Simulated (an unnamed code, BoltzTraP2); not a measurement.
# Ba2NF: deformation potentials from strained cells

What does a small strain do to the gap and valleys of Ba2NF? The cell was relaxed beforehand at this level; its volume lies 8.5 % under that of the starting entry.

Calculated with the unnamed code; DFT LDA, scalar-relativistic, plane waves, PAW.

## (1) Starting point

It takes space group R-3m (No. 166, trigonal). Conventional cell: a = 3.905 Å, b = 3.905 Å, c = 19.427 Å, α = 90.00°, β = 90.00°, γ = 120.00°. Nearest to Ba lie 3 N at 2.70 Å and 3 F at 2.85 Å. Nearest to N lie 6 Ba at 2.70 Å. F has 6 Ba at 2.85 Å nearest. Farther neighbours and most contacts between anions are not listed.

## (2) Tighter thresholds

The runs that follow take small differences, which need a base closer to rest than an ordinary relaxation gives.

File input.yaml:

```yaml
crystal:
  lattice:
    - [1.9527042535, 1.1273943264, 6.4756913185]
    - [-1.9527042535, 1.1273943264, 6.4756913185]
    - [0.0, -2.2547886528, 6.4756913185]
  atoms:
    - { symbol: Ba, position: [0.7567083396, 0.7567083396, 0.7567083396] }
    - { symbol: Ba, position: [0.2432916604, 0.2432916604, 0.2432916604] }
    - { symbol: "N", position: [0.5, 0.5, 0.5] }
    - { symbol: F, position: [1.0, 0.0, 0.0] }
kpoints:
  mp_grid: { grid: [9, 9, 9] }
hamiltonian:
  xc: lda
scf:
  occupations: { method: fixed }
output:
  forces: true
  stress: true
  eigenvalues: true
  write_density: true
  write_potential: true
  elf: true
  volumetric_format: npy
relax:
  adjacent_minimum: "off"
  f_tol: 0.001
  max_steps: 60
  cell: { stress_tol: 0.01 }
```

Launch:

```bash
$ dft run input.yaml --threads 2 --pin off --max-ram 5120MiB --backend cpu --events-out ev --progress --plain --runs-dir out
```

Numbers of over 12 decimals in the logs are rounded to 6 here.

Output:

```text
[...]
cell:  # Å, volume = 85.5180 Å³
    - [1.952564, 1.127313, 6.475249]
    - [-1.952564, 1.127313, 6.475249]
    - [0, -2.254627, 6.475249]
  atoms:
    - { symbol: Ba, position: [0.756701, 0.756701, 0.756701] }
    - { symbol: Ba, position: [0.243299, 0.243299, 0.243299] }
    - { symbol: N, position: [0.5, 0.5, 0.5] }
    - { symbol: F, position: [1.0, -1.1102230246251565e-16, -5.551115123125783e-17] }
[key lines of the parts left out:]
SCF converged after 7 iterations
Free energy (F): -12731.403278 eV
Fermi energy:    9.391639 eV
P = ⅓ Tr σ = -0.0012 GPa (-0.012 kbar)
```

Wall time 19 s (2 threads of Arm Neoverse V2, shared host); peak memory 0.43 GiB.

Little changed from the start: no atom moved by 0.005 Å and no cell edge by 0.1 %.

This step gave:

| Property | Result |
| --- | --- |
| free energy | -12731.4033 eV |
| pressure | -0.001235 GPa |
| energy per atom | -3182.8508 eV |
| volume per atom | 21.38 Å³ |
| VBM k | 0, 0.4444, -0.4444 |
| CBM k | 0.1111, -0.4444, -0.4444 |
| gap on the ground-state mesh | 0.7743 eV |
| direct gap on the ground-state mesh | 0.8122 eV |

## (3) Effective masses

The curvature is taken from levels at small steps around each extremum, in 13 directions and at two step lengths.

File input.yaml:

```yaml
crystal:
  lattice:
    - [1.9525639864, 1.1273133432, 6.4752487995]
    - [-1.9525639864, 1.1273133432, 6.4752487995]
    - [0.0, -2.2546266864, 6.4752487995]
  atoms:
    - { symbol: Ba, position: [0.756701176, 0.756701176, 0.756701176] }
    - { symbol: Ba, position: [0.243298824, 0.243298824, 0.243298824] }
    - { symbol: "N", position: [0.5, 0.5, 0.5] }
    - { symbol: F, position: [1.0, 0.0, 0.0] }
kpoints:
  mp_grid: { grid: [9, 9, 9] }
hamiltonian:
  xc: lda
scf:
  occupations: { method: gaussian, width: 0.01 }
  n_extra_bands: 10
output:
  eigenvalues: true
  eigenstates:
    kpoints:
      - [0.0, -0.5, -0.5]
      - [0.002486082, -0.502486082, -0.5]
      - [0.00143534, -0.49856466, -0.50287068]
      - [0.008244543, -0.491755457, -0.491755457]
      - [0.002772864, -0.500742987, -0.502029877]
      - [0.000742987, -0.502772864, -0.497970123]
      - [0.007587697, -0.495928153, -0.494170228]
      - [-0.004071847, -0.507587697, -0.505829772]
      [... 98 more points cut here ...]
checkpoint:
  read: start.run
  write: ck
  compress: false
  write_wavefunctions: false
  write_every: 100000
```

Output:

```text
Warning: checkpoint.read: basis.fft_grid_basis: the saved state records [[1, -1, 0], [0, 1, 0], [0, -1, 1]]; without it this run's FFT boxes would lie on [[1, 0, -1], [0, 1, -1], [0, 0, 1]]; this run lays them on the saved basis, on which the saved density and orbitals are stored
[...]
Crystal: 4 atoms, lattice volume = 85.518 Å³
Basis set: ecut = 420 eV, 1701 PW (Γ), FFT grids on a1−a2, a2, −a2+a3
[...]
--- Band table (eV; the first three rows and the last of 85) ---
  k-point 0: bands = [... 12 lower, 3.8815, 8.1459, 8.8595, 8.8595, 11.2934, 12.7667, 12.9386, 12.9386, ... 6 higher]
  k-point 1: bands = [... 12 lower, 3.9158, 8.2832, 8.7245, 8.9030, 11.7269, 12.4655, 13.0090, 13.2090, ... 6 higher]
  k-point 2: bands = [... 12 lower, 3.9276, 8.4980, 8.8670, 9.0028, 11.8546, 12.3222, 13.2082, 13.5743, ... 6 higher]
  k-point 84: bands = [... 12 lower, 3.8983, 8.1904, 8.8442, 8.8513, 11.8317, 12.1821, 13.0813, 13.7204, ... 6 higher]
[key lines of the parts left out:]
SCF converged after 7 iterations
Free energy (F): -12731.403278 eV
Fermi energy:    9.778807 eV
```

Wall time 8.3 s (2 threads); peak memory 0.43 GiB; 16 s of CPU time.

This step gave:

```yaml
gap: 0.7174 eV
least_direct_gap_at_the_extrema: 0.7174 eV
```

Principal masses from central differences at 0.008 and 0.03 1/Å; none where several bands meet, where no mass tensor could be fitted or where the gap at the point is too small for a parabola. Band extrema:

```tsv
band	point	k1	k2	k3	valleys in the zone	degeneracy	E - E_VBM (eV)	direct gap there (eV)	m1 (m_e)	m2 (m_e)	m3 (m_e)	DOS mass of one valley (m_e)	conductivity mass (m_e)	non-parabolicity (1/eV)
conduction	F	0	-0.5	-0.5	3	1	0.7174	0.7174	0.407	0.409	1.22	0.587	0.524	-
valence	F	0	-0.5	-0.5	3	1	0	0.7174	1.18	3.89	18.8	4.41	2.58	-
```

The refined gap is 0.717 eV, 57 meV under the value on the ground-state mesh, which misses an extremum. Spin–orbit coupling is left out, and with these heavy atoms it can move the edges and change the masses.

## (4) Strained cell: uniform, +0.5 %

Uniform scaling of the cell gives the volume potentials and the stiffness against it.

The cell differs from the one that the last finished run ended in (a 6.857 → 6.891 Å, b 6.857 → 6.891 Å, c 6.857 → 6.891 Å).

File input.yaml:

```yaml
crystal:
  lattice:
    - [1.9623268064, 1.1329499099, 6.5076250435]
    - [-1.9623268064, 1.1329499099, 6.5076250435]
    - [0.0, -2.2658998198, 6.5076250435]
  atoms:
    - { symbol: Ba, position: [0.756701176, 0.756701176, 0.756701176] }
    - { symbol: Ba, position: [0.243298824, 0.243298824, 0.243298824] }
    - { symbol: "N", position: [0.5, 0.5, 0.5] }
    - { symbol: F, position: [1.0, 0.0, 0.0] }
kpoints:
  mp_grid: { grid: [6, 6, 6] }
hamiltonian:
  xc: lda
scf:
  occupations: { method: gaussian, width: 0.01 }
  n_extra_bands: 7
output:
  forces: true
  stress: true
  eigenvalues: true
  eigenstates:
    kpoints:
      - [0.0, 0.5, 0.5]
      - [0.5, 0.0, 0.5]
      - [0.5, 0.5, 0.0]
      - [0.0, 0.5, 0.5]
      - [0.5, 0.0, 0.5]
      - [0.5, 0.5, 0.0]
  write_potential: true
  volumetric_format: npy
relax:
  adjacent_minimum: "off"
  f_tol: 0.002
  max_steps: 30
```

Output:

```text
[...]
--- Relaxed structure (4 steps of the walk, 3 accepted, 0 SCFs on fresh bases) ---
  F+E_penalty+E_count = -12731.39955825 eV   max|allowed force component| = 2.590e-5 eV/Å
  atoms:
    - { symbol: Ba, position: [0.757020, 0.757020, 0.757020] }
    - { symbol: Ba, position: [0.242980, 0.242980, 0.242980] }
    - { symbol: N, position: [0.500000, 0.500000, 0.500000] }
    - { symbol: F, position: [1.000000, -1.1102230246251565e-16, -5.551115123125783e-17] }
[key lines of the parts left out:]
SCF converged after 6 iterations
Free energy (F): -12731.399558 eV
Fermi energy:    9.590851 eV
P = ⅓ Tr σ = -0.8886 GPa (-8.886 kbar)
```

The job ended after 8 s (2 threads; peak memory 0.37 GiB).

Step by step:

```tsv
step	energy less that of the first step (eV)	largest force component (eV/Å)
1	0.0000	0.0751
2	0.0258	0.5612
3	-0.0005	0.0032
4	-0.0005	0.0000
```

Relaxation step 2 was tried and not accepted.

Forces are held to the 12 operations that the run works with; a distortion that breaks them can't arise in this run.

Final coordinates:

```
Ba N F
1.0
     1.96233    1.13295    6.50763
    -1.96233    1.13295    6.50763
     0.00000   -2.26590    6.50763
Ba N F
2 1 1
Direct
  0.75702 0.75702 0.75702
  0.24298 0.24298 0.24298
  0.50000 0.50000 0.50000
  0.00000 0.00000 0.00000
```

From the run's Fermi level; bands 1 to 16 are filled. Levels at the listed points:

```tsv
k1	k2	k3	band 14 (eV)	band 15 (eV)	band 16 (eV)	band 17 (eV)	band 18 (eV)	band 19 (eV)
0	0.5	0.5	-1.201	-0.5986	-0.3773	0.3773	3.398	3.92
0.5	0	0.5	-1.201	-0.5986	-0.3773	0.3773	3.398	3.92
0.5	0.5	0	-1.201	-0.5986	-0.3773	0.3773	3.398	3.92
0	0.5	0.5	-1.201	-0.5986	-0.3773	0.3773	3.398	3.92
0.5	0	0.5	-1.201	-0.5986	-0.3773	0.3773	3.398	3.92
0.5	0.5	0	-1.201	-0.5986	-0.3773	0.3773	3.398	3.92
```

The pressure is -0.89 GPa.

## (5) Strained cell: uniform, -0.5 %

The opposite sign, so that central differences cancel the even orders.

The cell differs from the one that the last finished run ended in (a 6.891 → 6.822 Å, b 6.891 → 6.822 Å, c 6.891 → 6.822 Å).

input.yaml, as its differences from that of step 4:

```diff
@@ -2,5 +2,5 @@
   lattice:
-    - [1.9623268064, 1.1329499099, 6.5076250435]
-    - [-1.9623268064, 1.1329499099, 6.5076250435]
-    - [0.0, -2.2658998198, 6.5076250435]
+    - [1.9428011665, 1.1216767765, 6.4428725555]
+    - [-1.9428011665, 1.1216767765, 6.4428725555]
+    - [0.0, -2.2433535529, 6.4428725555]
   atoms:
```

Output:

```text
[...]
Crystal: 4 atoms, lattice volume = 84.242 Å³
Basis set: ecut = 420 eV, 1677 PW (Γ), FFT grids on a1−a2, a2, −a2+a3
Bands: 23, of which v1, the nominal top of the filled ones, is band 16 counted from 1 (15 counted from 0)
Symmetry: 12 space group operations
[...]
k-points: 32 of 216
[...]
--- Relaxed structure (4 steps of the walk, 3 accepted, 0 SCFs on fresh bases) ---
  F+E_penalty+E_count = -12731.39947482 eV   max|allowed force component| = 2.872e-5 eV/Å
  atoms:
    - { symbol: Ba, position: [0.756397, 0.756397, 0.756397] }
    - { symbol: Ba, position: [0.243603, 0.243603, 0.243603] }
    - { symbol: N, position: [0.500000, 0.500000, 0.500000] }
    - { symbol: F, position: [1.000000, 1.6653345369377348e-16, 0.0] }
[key lines of the parts left out:]
SCF converged after 6 iterations
Free energy (F): -12731.399475 eV
Fermi energy:    9.928725 eV
P = ⅓ Tr σ = 0.9590 GPa (9.590 kbar)
```

Run time: 8.2 s. Hardware: 2 threads; peak memory 0.37 GiB; 16 s of CPU time.

Relaxation path:

```tsv
step	energy less that of the first step (eV)	largest force component (eV/Å)
1	0.0000	0.0750
2	0.0230	0.5463
3	-0.0004	0.0027
4	-0.0004	0.0000
```

Relaxation step 2 was tried and not accepted.

The run keeps the 12 symmetry operations that it works with, so distortions that break them were not tested.

The relaxed structure:

```xyz
4
Lattice="1.9428 1.1217 6.4429 -1.9428 1.1217 6.4429 0.0000 -2.2434 6.4429" Properties=species:S:1:pos:R:3 pbc="T T T"
Ba    0.0000    0.0000   14.6201
Ba    0.0000    0.0000    4.7085
N     0.0000    0.0000    9.6643
F     1.9428    1.1217    6.4429
```

From the run's Fermi level; bands 1 to 16 are filled. Levels at the listed points:

```tsv
k1	k2	k3	band 14 (eV)	band 15 (eV)	band 16 (eV)	band 17 (eV)	band 18 (eV)	band 19 (eV)
0	0.5	0.5	-1.171	-0.5661	-0.3391	0.3391	3.508	4.124
0.5	0	0.5	-1.171	-0.5661	-0.3391	0.3391	3.508	4.124
0.5	0.5	0	-1.171	-0.5661	-0.3391	0.3391	3.508	4.124
0	0.5	0.5	-1.171	-0.5661	-0.3391	0.3391	3.508	4.124
0.5	0	0.5	-1.171	-0.5661	-0.3391	0.3391	3.508	4.124
0.5	0.5	0	-1.171	-0.5661	-0.3391	0.3391	3.508	4.124
```

The pressure is 0.96 GPa.

First to last step the energy falls by 0.000 eV; the largest move, 0.006 Å, is that of Ba2 and 1 other atom alike.

## (6) Strained cell: along x, +0.5 %

A stretch along x gives the potentials and stresses for that axis.

input.yaml, as its differences from that of step 5:

```diff
@@ -2,5 +2,5 @@
   lattice:
-    - [1.9428011665, 1.1216767765, 6.4428725555]
-    - [-1.9428011665, 1.1216767765, 6.4428725555]
-    - [0.0, -2.2433535529, 6.4428725555]
+    - [1.9623268064, 1.1273133432, 6.4752487995]
+    - [-1.9623268064, 1.1273133432, 6.4752487995]
+    - [0.0, -2.2546266864, 6.4752487995]
   atoms:
```

Output:

```text
[...]
Crystal: 4 atoms, lattice volume = 85.946 Å³
Basis set: ecut = 420 eV, 1717 PW (Γ), FFT grids on a1−a2, a2, −a2+a3
Bands: 23, of which v1, the nominal top of the filled ones, is band 16 counted from 1 (15 counted from 0)
Symmetry: 4 space group operations
[...]
k-points: 68 of 216
[...]
--- Relaxed structure (4 steps of the walk, 3 accepted, 0 SCFs on fresh bases) ---
  F+E_penalty+E_count = -12731.40249943 eV   max|allowed force component| = 1.139e-3 eV/Å
  atoms:
    - { symbol: Ba, position: [0.756724, 0.756724, 0.756828] }
    - { symbol: Ba, position: [0.243276, 0.243276, 0.243172] }
    - { symbol: N, position: [0.5, 0.5, 0.5] }
    - { symbol: F, position: [1.0, 5.551115123125783e-17, -5.551115123125783e-17] }
[key lines of the parts left out:]
SCF converged after 6 iterations
Free energy (F): -12731.402499 eV
Fermi energy:    9.703866 eV
P = ⅓ Tr σ = -0.3162 GPa (-3.162 kbar)
```

It took 14 s on 2 threads; peak memory 0.41 GiB.

Hardly anything moved in the relaxation; the energy changed by under 0.2 meV an atom.

From the run's Fermi level; bands 1 to 16 are filled. Levels at the listed points:

```tsv
k1	k2	k3	band 14 (eV)	band 15 (eV)	band 16 (eV)	band 17 (eV)	band 18 (eV)	band 19 (eV)
0	0.5	0.5	-1.19	-0.5851	-0.3657	0.3649	3.425	3.982
0.5	0	0.5	-1.19	-0.5851	-0.3657	0.3649	3.425	3.982
0.5	0.5	0	-1.196	-0.5998	-0.357	0.357	3.438	3.99
0	0.5	0.5	-1.19	-0.5851	-0.3657	0.3649	3.425	3.982
0.5	0	0.5	-1.19	-0.5851	-0.3657	0.3649	3.425	3.982
0.5	0.5	0	-1.196	-0.5998	-0.357	0.357	3.438	3.99
```

## (7) Strained cell: along x, -0.5 %

The same strain reversed: the difference of the two runs gives the linear term.

input.yaml, as its differences from that of step 6:

```diff
@@ -2,4 +2,4 @@
   lattice:
-    - [1.9623268064, 1.1273133432, 6.4752487995]
-    - [-1.9623268064, 1.1273133432, 6.4752487995]
+    - [1.9428011665, 1.1273133432, 6.4752487995]
+    - [-1.9428011665, 1.1273133432, 6.4752487995]
     - [0.0, -2.2546266864, 6.4752487995]
```

Output:

```text
[...]
Crystal: 4 atoms, lattice volume = 85.090 Å³
Basis set: ecut = 420 eV, 1689 PW (Γ), FFT grids on a1−a2, a2, −a2+a3
Bands: 23, of which v1, the nominal top of the filled ones, is band 16 counted from 1 (15 counted from 0)
Symmetry: 4 space group operations
[...]
k-points: 68 of 216
[...]
--- Relaxed structure (4 steps of the walk, 3 accepted, 0 SCFs on fresh bases) ---
  F+E_penalty+E_count = -12731.40239181 eV   max|allowed force component| = 1.131e-3 eV/Å
  atoms:
    - { symbol: Ba, position: [0.756692, 0.756692, 0.756583] }
    - { symbol: Ba, position: [0.243308, 0.243308, 0.243417] }
    - { symbol: N, position: [0.500000, 0.500000, 0.500000] }
    - { symbol: F, position: [1.0, -5.551115123125783e-17, 0.0] }
[key lines of the parts left out:]
SCF converged after 6 iterations
Free energy (F): -12731.402392 eV
Fermi energy:    9.813305 eV
P = ⅓ Tr σ = 0.3239 GPa (3.239 kbar)
```

Wall time 13 s (2 threads); peak memory 0.41 GiB.

Hardly anything moved in the relaxation; the energy changed by under 0.2 meV an atom.

From the run's Fermi level; bands 1 to 16 are filled. Levels at the listed points:

```tsv
k1	k2	k3	band 14 (eV)	band 15 (eV)	band 16 (eV)	band 17 (eV)	band 18 (eV)	band 19 (eV)
0	0.5	0.5	-1.183	-0.5801	-0.3518	0.3518	3.479	4.058
0.5	0	0.5	-1.183	-0.5801	-0.3518	0.3518	3.479	4.058
0.5	0.5	0	-1.175	-0.5649	-0.3606	0.3598	3.467	4.051
0	0.5	0.5	-1.183	-0.5801	-0.3518	0.3518	3.479	4.058
0.5	0	0.5	-1.183	-0.5801	-0.3518	0.3518	3.479	4.058
0.5	0.5	0	-1.175	-0.5649	-0.3606	0.3598	3.467	4.051
```

(Part 1 of 2 ends here.)

[Launcher and loader lines and one remark on files are left out of these logs.]

[Logs are printed without paths, hosts, clocks, repeated set-up lines and the standing remarks that a program may print on its own settings, such as how far it seeks lower states.]

[Hosts, paths, dates, database ids (printed as entryN), source tags and the programs' standing remarks are cut or masked in the printed files.]
